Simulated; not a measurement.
**V_O in HfO2 (P2_1/c), charge 0**

Aim: the structure, spin and electronic states of V_O in HfO2 (P2_1/c) with charge 0. The model is a cell of 192 host atoms with 1 O taken out.

Program: an electronic-structure code. Level of theory: plane-wave PAW DFT, PBEsol; relaxation and single points of a defect supercell. Results are calculated unless marked as measured.

**1. The structure**

The cell holds 191 atoms: 64 Hf and 127 O. Its edges and angles: a = 14.777 Å, b = 13.384 Å, c = 14.530 Å, α = 63.8°, β = 65.4°, γ = 61.9°. It derives from HfO2 (space group P2_1/c). Nearest the centre at fractional (0.517, 0.563, 0.402): Hf149 at 2.04 Å, Hf80 at 2.05 Å, Hf99 at 2.13 Å, O105 at 2.53 Å, O48 at 2.57 Å, O22 at 2.79 Å, O164 at 2.79 Å, O184 at 2.81 Å.

Screening for the image-charge correction: ε∞ = principal values (4.69, 5.07, 5.10), ε0 = principal values (14.94, 18.84, 20.97), computed on the host (DFPT, PBEsol).

The cell's shortest repeat is 13.4 Å.

**2. Relaxation, PBEsol**

Each atom starts 0.04 Å or so off its site in a random direction. Forces are taken at the zone centre alone.

q0.relax/input.yaml

```yaml
crystal:
  lattice:
    - [-0.8781789, 5.17752983, 5.19733742]
    - [4.21788399, 0.0, 5.19568746]
    - [5.0960629, 5.17752983, -0.00164996]
  atoms:
    - { symbol: Hf, position: [0.444027, 0.26416, 0.012995] }
    - { symbol: Hf, position: [0.944027, 0.76416, 0.512995] }
    - { symbol: Hf, position: [0.012995, 0.778818, 0.944027] }
    - { symbol: Hf, position: [0.512995, 0.278818, 0.444027] }
    - { symbol: Hf, position: [0.055973, 0.23584, 0.487005] }
    - { symbol: Hf, position: [0.555973, 0.73584, 0.987005] }
    - { symbol: Hf, position: [0.487005, 0.721182, 0.555973] }
    - { symbol: Hf, position: [0.987005, 0.221182, 0.055973] }
    - { symbol: O, position: [0.137343, 0.842678, 0.604453] }
    - { symbol: O, position: [0.637343, 0.342678, 0.104453] }
    - { symbol: O, position: [0.104453, 0.415525, 0.137343] }
    - { symbol: O, position: [0.604453, 0.915525, 0.637343] }
    - { symbol: O, position: [0.362657, 0.657322, 0.895547] }
    - { symbol: O, position: [0.862657, 0.157322, 0.395547] }
    - { symbol: O, position: [0.395547, 0.084475, 0.362657] }
    - { symbol: O, position: [0.895547, 0.584475, 0.862657] }
    - { symbol: O, position: [0.303477, 0.037306, 0.033989] }
    - { symbol: O, position: [0.803477, 0.537306, 0.533989] }
    - { symbol: O, position: [0.033989, 0.125228, 0.803477] }
    - { symbol: O, position: [0.533989, 0.625228, 0.303477] }
    - { symbol: O, position: [0.196523, 0.462694, 0.466011] }
    - { symbol: O, position: [0.696523, 0.962694, 0.966011] }
    - { symbol: O, position: [0.466011, 0.374772, 0.696523] }
    - { symbol: O, position: [0.966011, 0.874772, 0.196523] }
  supercell: [2, 2, 2]
  defects: [{ vacancy: 162 }]
basis:
  ecutwfc: 420
  xc_grid: 2
hamiltonian:
  xc: pbesol
  pseudopotentials: { kind: paw, paw: { folder: soft_1 }, xc_functional: pbe }
kpoints:
  mp_grid: { grid: [1, 1, 1] }
scf:
  occupations: { method: fixed }
  max_iter: 80
output:
  forces: true
  charged_corrections:
    epsilon: [[5.04, 0.0, 0.14], [0.0, 5.07, 0.0], [0.14, 0.0, 4.75]]
    static_epsilon: [[20.65, 0.0, 1.35], [0.0, 18.84, 0.0], [1.35, 0.0, 15.26]]
    defect_position: [0.516995, 0.562614, 0.401739]
relax:
  f_tol: 0.02
  max_steps: 60
  random_displacement: { amplitude: 0.04, seed: 4713 }
checkpoint:
  write: "../q0.relax.run"
  compress: false
  write_wavefunctions: true
  write_every: 100000
```

The run is started by

```
$ dft run input.yaml --threads 32 --pin off --max-ram 84787MiB --backend cuda --events-out ev --progress --plain --runs-dir out --max-vram 78GiB
```

Numbers of over 12 decimals in the logs are rounded to 6 here.

Log:

```text
[... repeated set-up lines and file paths are left out, and long positions are rounded to six places ...]
Engine: dft, aarch64-unknown-linux-gnu
Pseudopotentials: kind: paw
Pseudopotential: Hf, paw, valence charge 26, recommended cutoff 420 eV (normal), soft_1/Hf.paw
Pseudopotential: O, paw, valence charge 6, recommended cutoff 420 eV (normal), soft_1/O.paw
Functional definition: PBEsol
  exchange = pbesol_x
  correlation = pbesol_c
[...]
Crystal: 191 atoms, lattice volume = 2193.989 Å³
Basis set: ecut = 420 eV, 42955 PW (Γ), exchange–correlation on 200×180×200 points (8 copies of the dense FFT grid, shifted against one another)
Bands: 1456, of which v1, the nominal top of the filled ones, is band 1213 counted from 1 (1212 counted from 0)
Symmetry: 1 space group operations
k-points: 1
Non-local potential: Hf, projectors of the file, l = 0: 3, l = 1: 2, l = 2: 2, l = 3: 3
Non-local potential: O, projectors of the file, l = 0: 2, l = 1: 2, l = 2: 1
PAW form: soft (Blöchl's): semilocal exchange-correlation on the pseudo side does not see the compensation charge
PAW frozen core: Hf, regenerated for the run's functional, and the local potential with it (the file was generated under x = pbe(κ = 0.804, μ = 0.219515), c = pbe(β = 0.066725))
PAW frozen core: O, regenerated for the run's functional, and the local potential with it (the file was generated under x = pbe(κ = 0.804, μ = 0.219515), c = pbe(β = 0.066725))
PAW one-centre angular grid: Hf, 590 points (default); XC on 64 Gauss nodes
PAW one-centre angular grid: O, 110 points (default); XC on 64 Gauss nodes
Initial density: superposition of atomic densities (chi_scale 0.1, normalization cell, long waves kept (reshape's long-wave potential 0.34 eV rms))
Initial wavefunctions: pseudopotential atomic-orbital guess
[...]
Functional: x = pbesol(κ = 0.804, μ = 0.123457), c = pbesol(β = 0.046)
SCF iter   1: F=—  HF=-1069950.727888 eV  |Δ(HF+E_count)|=         —  Δρ=9.39e-2  dr2=1.67e2  Hψ=3902
preconditioner: auto → Resta (q_TF=auto, 2.774 Å⁻¹)  ε∞=5.0  [insulator: Δε(μ)=1.794 eV  Ē_g=19.066 eV  n_scr=798 (ndim 8)  ℏωp=38.0 eV  f_vac=0.007  ε∞_Penn≈5.0]
SCF iter   2: F=—  HF=-1069913.233240 eV  |Δ(HF+E_count)|=    3.75e1  Δρ=4.18e-2  dr2=3.68e1  Hψ=2778
[...]
SCF iter  11: F=-1069900.625704 eV  HF=-1069900.625703 eV  |Δ(HF+E_count)|=   8.50e-6  Δρ=1.46e-5  dr2=4.08e-6  Hψ=6716
SCF 1 converged in 11 iterations: F = -1069900.625704 eV  dr2 = 4.08e-6
  greatest PAW one-centre occupation: 0.999 electrons in one spin orbital (limit 2), on the Hf atom at site 173 (counted from 0), in its partial waves of l = 3
relax step   1: F+E_penalty+E_count = -1069900.62570434 eV  Δ(F+E_penalty+E_count) = +0.000e0 eV  max|allowed force component| = 1.611e0 eV/Å  Δτ_max = 0.0000 Å  (11 SCF iters, dr2 threshold 1.00e-5 eV, accepted)
[... the SCF cycles and remarks between the steps are left out from here to the last step ...]
relax step   2: F+E_penalty+E_count = -1069902.70610841 eV  Δ(F+E_penalty+E_count) = -2.080e0 eV  max|allowed force component| = 6.505e-1 eV/Å  Δτ_max = 0.0904 Å  (7 SCF iters, dr2 threshold 1.00e-4 eV, accepted)
relax step   3: F+E_penalty+E_count = -1069903.39686228 eV  Δ(F+E_penalty+E_count) = -6.908e-1 eV  max|allowed force component| = 2.760e-1 eV/Å  Δτ_max = 0.0595 Å  (7 SCF iters, dr2 threshold 2.64e-5 eV, accepted)
relax step   4: F+E_penalty+E_count = -1069903.41154338 eV  Δ(F+E_penalty+E_count) = -1.468e-2 eV  max|allowed force component| = 1.283e-1 eV/Å  Δτ_max = 0.0302 Å  (5 SCF iters, dr2 threshold 1.24e-5 eV, accepted)
relax step   5: F+E_penalty+E_count = -1069903.41560209 eV  Δ(F+E_penalty+E_count) = -4.059e-3 eV  max|allowed force component| = 6.010e-2 eV/Å  Δτ_max = 0.0331 Å  (5 SCF iters, dr2 threshold 2.96e-6 eV, accepted)
relax step   6: F+E_penalty+E_count = -1069903.41656320 eV  Δ(F+E_penalty+E_count) = -9.611e-4 eV  max|allowed force component| = 3.297e-2 eV/Å  Δτ_max = 0.0164 Å  (6 SCF iters, dr2 threshold 7.81e-7 eV, accepted)
[...]
SCF iter   1: F=—  HF=-1069903.403884 eV  |Δ(HF+E_count)|=         —  Δρ=3.04e-4  dr2=1.00e-3  Hψ=3340
[...]
SCF iter   2: F=—  HF=-1069903.403852 eV  |Δ(HF+E_count)|=   3.15e-5  Δρ=1.53e-4  dr2=2.21e-4  Hψ=2582
SCF iter   3: F=—  HF=-1069903.416456 eV  |Δ(HF+E_count)|=   1.26e-2  Δρ=4.33e-5  dr2=2.08e-5  Hψ=2372
SCF iter   4: F=—  HF=-1069903.416851 eV  |Δ(HF+E_count)|=   3.95e-4  Δρ=1.92e-5  dr2=5.76e-6  Hψ=2378
SCF iter   5: F=—  HF=-1069903.416849 eV  |Δ(HF+E_count)|=   1.24e-6  Δρ=7.12e-6  dr2=9.28e-7  Hψ=2379
SCF iter   6: F=—  HF=-1069903.416849 eV  |Δ(HF+E_count)|=   1.46e-7  Δρ=2.29e-6  dr2=1.05e-7  Hψ=2377
SCF iter   7: F=-1069903.416849 eV  HF=-1069903.416849 eV  |Δ(HF+E_count)|=   3.03e-9  Δρ=6.96e-7  dr2=1.25e-8  Hψ=6699
SCF 7 converged in 7 iterations: F = -1069903.416849 eV  dr2 = 1.25e-8
relax step   7: F+E_penalty+E_count = -1069903.41684934 eV  Δ(F+E_penalty+E_count) = -2.861e-4 eV  max|allowed force component| = 1.865e-2 eV/Å  Δτ_max = 0.0083 Å  (7 SCF iters, accepted)
[...]
NSCF: frozen V_eff on 1 k-points
the band table was solved once a step of the walk had ended and its energy, with any forces and stress, was formed, with the checks that follow a solve (5604 applications of the Hamiltonian). They found nothing against the state; [...]
SCF converged after 7 iterations
Free energy (F): -1069903.416849 eV
Harris-Foulkes:  -1069903.416849 eV  (|F-HF|=1.86e-9)
Internal energy: -1069903.416849 eV  (E = F + TS)
E sigma→0 (E₀):  -1069903.416849 eV
Fermi energy:    15.743563 eV
--- Per-component energies (eV) ---
  E_band       = -2643.307344
  E_kinetic    = 47362.940396
  E_local      = -472182.552829  (includes V_loc(G=0)·N_el)
  E_nonlocal   = 11235.592843
  E_hartree    = 224264.409948
  E_xc         = -25902.209171
  E_vxc        = -27809.436294  (∫ρ·V_xc dr)
  E_paw        = -505012.374011  (= ΣΔE_a)
  E_vpaw       = -9778.765295  (= ΣTr[D̂ρ^β])
  E_aug_tail   = 0.103691  (compensation charges beyond the density's cutoff)
  E_ewald      = -349753.876876
  E_core_change = 84.549160  (= ΣΔE_core)
  E_smearing   = -0.000000  (= −TS)
  E_closure    = -0.000000  (closes the sum)
  Σ components = -1069903.416849   (vs F -1069903.416849, Δ=0.00e0)
--- Forces (eV/Å), atoms counted from 1 ---
  atom   1  Hf    -0.00149632     0.00610136     0.00293929
  atom   2  Hf     0.00809614     0.00243549     0.00452655
  [... 4 atoms left out ...]
  [... 185 more lines of this table ...]
  max |Σ_I F_I| component: 4.91e-5 eV/Å
--- Band table (eV) ---
  k-point 0: bands = ["-47.3346", "-47.3203", "-47.3169", "-47.3148", "-47.3144", "-47.3126", "-47.3114", "-47.3112", "-47.3106", [... rest cut ...]
--- Relaxed structure (7 steps of the walk, 7 accepted, 0 SCFs on fresh bases) ---
  F+E_penalty+E_count = -1069903.41684934 eV   max|allowed force component| = 1.865e-2 eV/Å
  atoms:
    - { symbol: Hf, position: [0.222097, 0.132227, 0.006229] }
    - { symbol: Hf, position: [0.471473, 0.382687, 0.256739] }
    [... 4 atoms left out ...]
  [... 185 more lines of this table ...]
```

It took 12 s on 1 × NVIDIA GB200 with 32 threads of Arm Neoverse V2, shared host; peak memory 3.1 GiB; 41 s of CPU time.

Step by step:

```
step  energy less that of the first step (eV)  largest force component (eV/Å)
   1                                   0.0000                          1.6105
   2                                  -2.0804                          0.6505
   3                                  -2.7712                          0.2760
   4                                  -2.7858                          0.1283
   5                                  -2.7899                          0.0601
   6                                  -2.7909                          0.0330
   7                                  -2.7911                          0.0186
```

The atoms that moved most (Å, from the sites as typed, ahead of the random displacement):

```
 atom      dx      dy      dz  length
  O66   0.026   0.048  -0.045   0.071
 O164   0.027   0.033  -0.056   0.071
 O105   0.062  -0.002   0.010   0.062
Hf149   0.037   0.038  -0.032   0.062
 O184  -0.024  -0.043   0.012   0.051
  O48  -0.013  -0.023   0.031   0.041
 O163   0.011  -0.016  -0.022   0.029
  O22  -0.017  -0.006   0.021   0.027
```

The largest force component ends at 0.0186 eV/Å, within the tolerance of 0.02 eV/Å. The energy fell by 2.79 eV, counted from the randomly displaced start.

Neighbours of the ideal centre at the end:

```
 atom  distance (Å)
Hf149         1.980
 Hf80         2.028
 Hf99         2.136
 O105         2.468
  O48         2.524
 O164         2.721
  O66         2.761
  O22         2.765
 O184         2.772
```

**3. Single point on the relaxed structure**

q0.gamma/input.yaml

```yaml
crystal:
  checkpoint: "../q0.relax.run"
  host: checkpoint
basis:
  ecutwfc: 420
  xc_grid: 2
hamiltonian:
  xc: pbesol
  pseudopotentials: { kind: paw, paw: { folder: soft_1 }, xc_functional: pbe }
kpoints:
  mp_grid: { grid: [1, 1, 1] }
scf:
  occupations: { method: fixed }
  max_iter: 80
output:
  forces: true
  charged_corrections:
    epsilon: [[5.04, 0.0, 0.14], [0.0, 5.07, 0.0], [0.14, 0.0, 4.75]]
    static_epsilon: [[20.65, 0.0, 1.35], [0.0, 18.84, 0.0], [1.35, 0.0, 15.26]]
    defect_position: [0.516995, 0.562614, 0.401739]
  eigenvalues: true
checkpoint:
  read: "../q0.relax.run"
  write: "../q0.gamma.run"
  compress: false
  write_wavefunctions: false
  write_every: 100000
```

Log:

```text
[...]
crystal.checkpoint: the structure is that of <dir>, a `relax` run, at its step 7: its result, under pbesol at a charge of 0 e; 191 atoms read, 0 with a starting moment; crystal.structure_sha256 for this input is
[...]
device memory: the entry about to start is reckoned to put 9.1 GiB on a device that reports 169.2 GiB free (of which the cap on the GPU budget leaves the run 78.0 GiB)
GPU FFT provider: cuFFT
GPU libraries: cuBLAS 13.8.1, cuFFT 12.4.0, cuSOLVER 12.3.2
GPU matrix products: emulated (plane waves: as basis.precision tells), large ones in fixed point in workspaces of 1.00 GiB
Crystal: 191 atoms, lattice volume = 2193.989 Å³
Basis set: ecut = 420 eV, 42955 PW (Γ), exchange–correlation on 200×180×200 points (8 copies of the dense FFT grid, shifted against one another)
Bands: 1456, of which v1, the nominal top of the filled ones, is band 1213 counted from 1 (1212 counted from 0)
[... 1 set-up line as in the run before ...]
[...]
k-points: 1
[...]
Stability of the state it starts from, as read at its close in the unpolarized treatment: not read negative (Ritz values of 1 − χ₀K, real part plus size of imaginary part, from 0.98 to 1.4, by its mixing steps under no symmetry)
[...]
GPU buffer pool allocated for 900000 grid points (all kernels)
GPU transforms: local potential and band sums: pruned to the plane-wave sphere, on 100×90×100
[...]
SCF iter   1: F=—  HF=-1069903.416849 eV  |Δ(HF+E_count)|=         —  Δρ=6.96e-7  dr2=1.25e-8  Hψ=3585
[...]
SCF iter   2: F=-1069903.416849 eV  HF=-1069903.416849 eV  |Δ(HF+E_count)|=  6.98e-10  Δρ=4.08e-7  dr2=5.24e-9  Hψ=3510
SCF 1 converged in 2 iterations: F = -1069903.416849 eV  dr2 = 5.24e-9
[...]
SCF converged after 2 iterations
Free energy (F): -1069903.416849 eV
[...]
Internal energy: -1069903.416849 eV  (E = F + TS)
E sigma→0 (E₀):  -1069903.416849 eV
Fermi energy:    15.743561 eV
[...]
--- Forces (eV/Å), atoms counted from 1 ---
  atom   1  Hf    -0.00150373     0.00609202     0.00294502
  atom   2  Hf     0.00810020     0.00244662     0.00452228
  [... 4 atoms left out ...]
  [... 185 more lines of this table ...]
  max |Σ_I F_I| component: 2.56e-5 eV/Å
--- Band table (eV) ---
[...]
```

Wall time 2.2 s (1 × NVIDIA GB200 with 32 threads); peak memory 2 GiB; 5.7 s of CPU time.

**4. Levels and charges at this geometry**

The energy is taken again at one point at (¼, ¼, ¼), on the same structure. This run also reports how far each state near the gap is spread.

The sampling is now one point at (¼, ¼, ¼).

q0.quarter/input.yaml, as its differences from q0.gamma/input.yaml of step 3:

```diff
@@ -10,3 +10,3 @@
 kpoints:
-  mp_grid: { grid: [1, 1, 1] }
+  mp_grid: { grid: [1, 1, 1], shift: [0.25, 0.25, 0.25] }
 scf:
@@ -21,5 +21,6 @@
   eigenvalues: true
+  eigenstates: { localisation: true }
 checkpoint:
   read: "../q0.relax.run"
-  write: "../q0.gamma.run"
+  write: "../q0.quarter.run"
   compress: false
```

Log:

```text
[...]
GPU FFT provider: cuFFT
GPU libraries: cuBLAS 13.8.1, cuFFT 12.4.0, cuSOLVER 12.3.2
[...]
Crystal: 191 atoms, lattice volume = 2193.989 Å³
Basis set: ecut = 420 eV, 42955 PW (Γ), exchange–correlation on 200×180×200 points (8 copies of the dense FFT grid, shifted against one another)
Bands: 1456, of which v1, the nominal top of the filled ones, is band 1213 counted from 1 (1212 counted from 0)
[... 1 set-up line as in the run before ...]
[...]
k-points: 1
[...]
GPU buffer pool allocated for 900000 grid points (all kernels)
[...]
iter 1 solved again at ethr=4.50e-8 eV; its pass at ethr=3.10e-3 eV (dr2=1.09e-3 eV) is discarded
[...]
SCF iter   5: F=-1069903.404874 eV  HF=-1069903.404875 eV  |Δ(HF+E_count)|=   1.26e-8  Δρ=1.53e-6  dr2=4.61e-8  Hψ=9019
SCF 1 converged in 5 iterations: F = -1069903.404874 eV  dr2 = 4.61e-8
[...]
SCF converged after 5 iterations
Free energy (F): -1069903.404874 eV
[...]
Internal energy: -1069903.404874 eV  (E = F + TS)
E sigma→0 (E₀):  -1069903.404874 eV
Fermi energy:    15.750779 eV
[...]
--- Forces (eV/Å), atoms counted from 1 ---
  atom   1  Hf    -0.00314278     0.00628242     0.00657941
  atom   2  Hf     0.00765275     0.00850278     0.00611385
  [... 4 atoms left out ...]
  [... 185 more lines of this table ...]
  max |Σ_I F_I| component: 4.17e-5 eV/Å
--- Band table (eV) ---
[...]
```

The job ended after 6.4 s (1 × NVIDIA GB200 with 32 threads; peak memory 2.5 GiB).

In the SCF lines HF is the Harris–Foulkes energy and dr2 the Hartree energy of the density residual, in eV; the loop may stop once dr2 is under the threshold and the program's other checks hold. Hψ counts applications of the Hamiltonian.

Under PBEsol at one point at (¼, ¼, ¼) the largest force component on this structure is 0.02 eV/Å.

States next to the filling edge at the first k-point, on the run's own zero (eigenstates.tsv). The participation number counts the atoms that a state is spread over, of 191; bands count from 0.

```
spin  band  energy (eV)  occupation  participation  largest share on  share
both  1207       12.673        2.00           71.4               O47   0.02
both  1208       12.705        2.00           48.3              O139   0.05
both  1209       12.754        2.00           53.1              O186   0.03
both  1210       12.835        2.00           49.0              O144   0.04
both  1211       12.916        2.00           54.9               O24   0.03
both  1212       15.751        2.00            7.5             Hf149   0.22
both  1213       16.996        0.00          145.4             Hf149   0.01
both  1214       17.140        0.00           76.0             Hf149   0.07
both  1215       17.186        0.00          101.4             Hf149   0.04
both  1216       17.199        0.00          103.4             Hf149   0.05
both  1217       17.301        0.00          116.5              Hf80   0.03
```

Under PBEsol at one point at (¼, ¼, ¼), the highest filled state is spread over 8 of 191 atoms, and the lowest empty one, 1.24 eV above it, is spread over 145 of 191 atoms.

**5. What came out**

- charge: 0
- total moment: none, the run has no spin polarisation
- energy gained in the first finished relaxation of this state as set up: 2.79 eV, from the randomly displaced start
- largest displacement from the ideal sites: 0.07 Å
- atoms nearest to the centre: Hf 1.98, Hf 2.03, Hf 2.14, O 2.47, O 2.52, O 2.72, O 2.76, O 2.77, O 2.77 Å
- highest filled state at the first k-point: spread over 8 of 191 atoms
- lowest empty state at the first k-point: 1.24 eV above it, spread over 145 of 191 atoms

At charge 0 the cell relaxes by 2.79 eV from its start (a figure that depends in part on that start) in its first finished relaxation; after the last one (PBEsol) atoms stand up to 0.07 Å from the ideal sites; at the first k-point the highest filled state is spread over 8 of 191 atoms and the lowest empty one lies 1.24 eV above it. place-levels (PBEsol) holds charge 0 at 0 μB, and puts (+1/0) at 3.00 eV above the valence top, with a gap of 3.97 eV. The energy fell by 2.791 eV from the randomly displaced start; against the sites as typed, O66 ends farthest off, by 0.07 Å. Limits: one k-point off the zone centre stands for the whole zone; PBEsol makes the gap too small and tends to spread out bound carriers; spin–orbit coupling, which can matter with heavy atoms, is left out.

[Logs are printed without paths, hosts, clocks, repeated set-up lines and the standing remarks that a program may print on its own settings, such as how far it seeks lower states.]

[Hosts, paths, dates, database ids (printed as entryN), source tags and the programs' standing remarks are cut or masked in the printed files.]

[A defect's name tells the site on which it was built; relaxed atoms can leave that site.]

[For some hosts the program warned that the k-mesh of the response run may be too coarse for force constants and the static dielectric constant; such warnings are not shown here.]
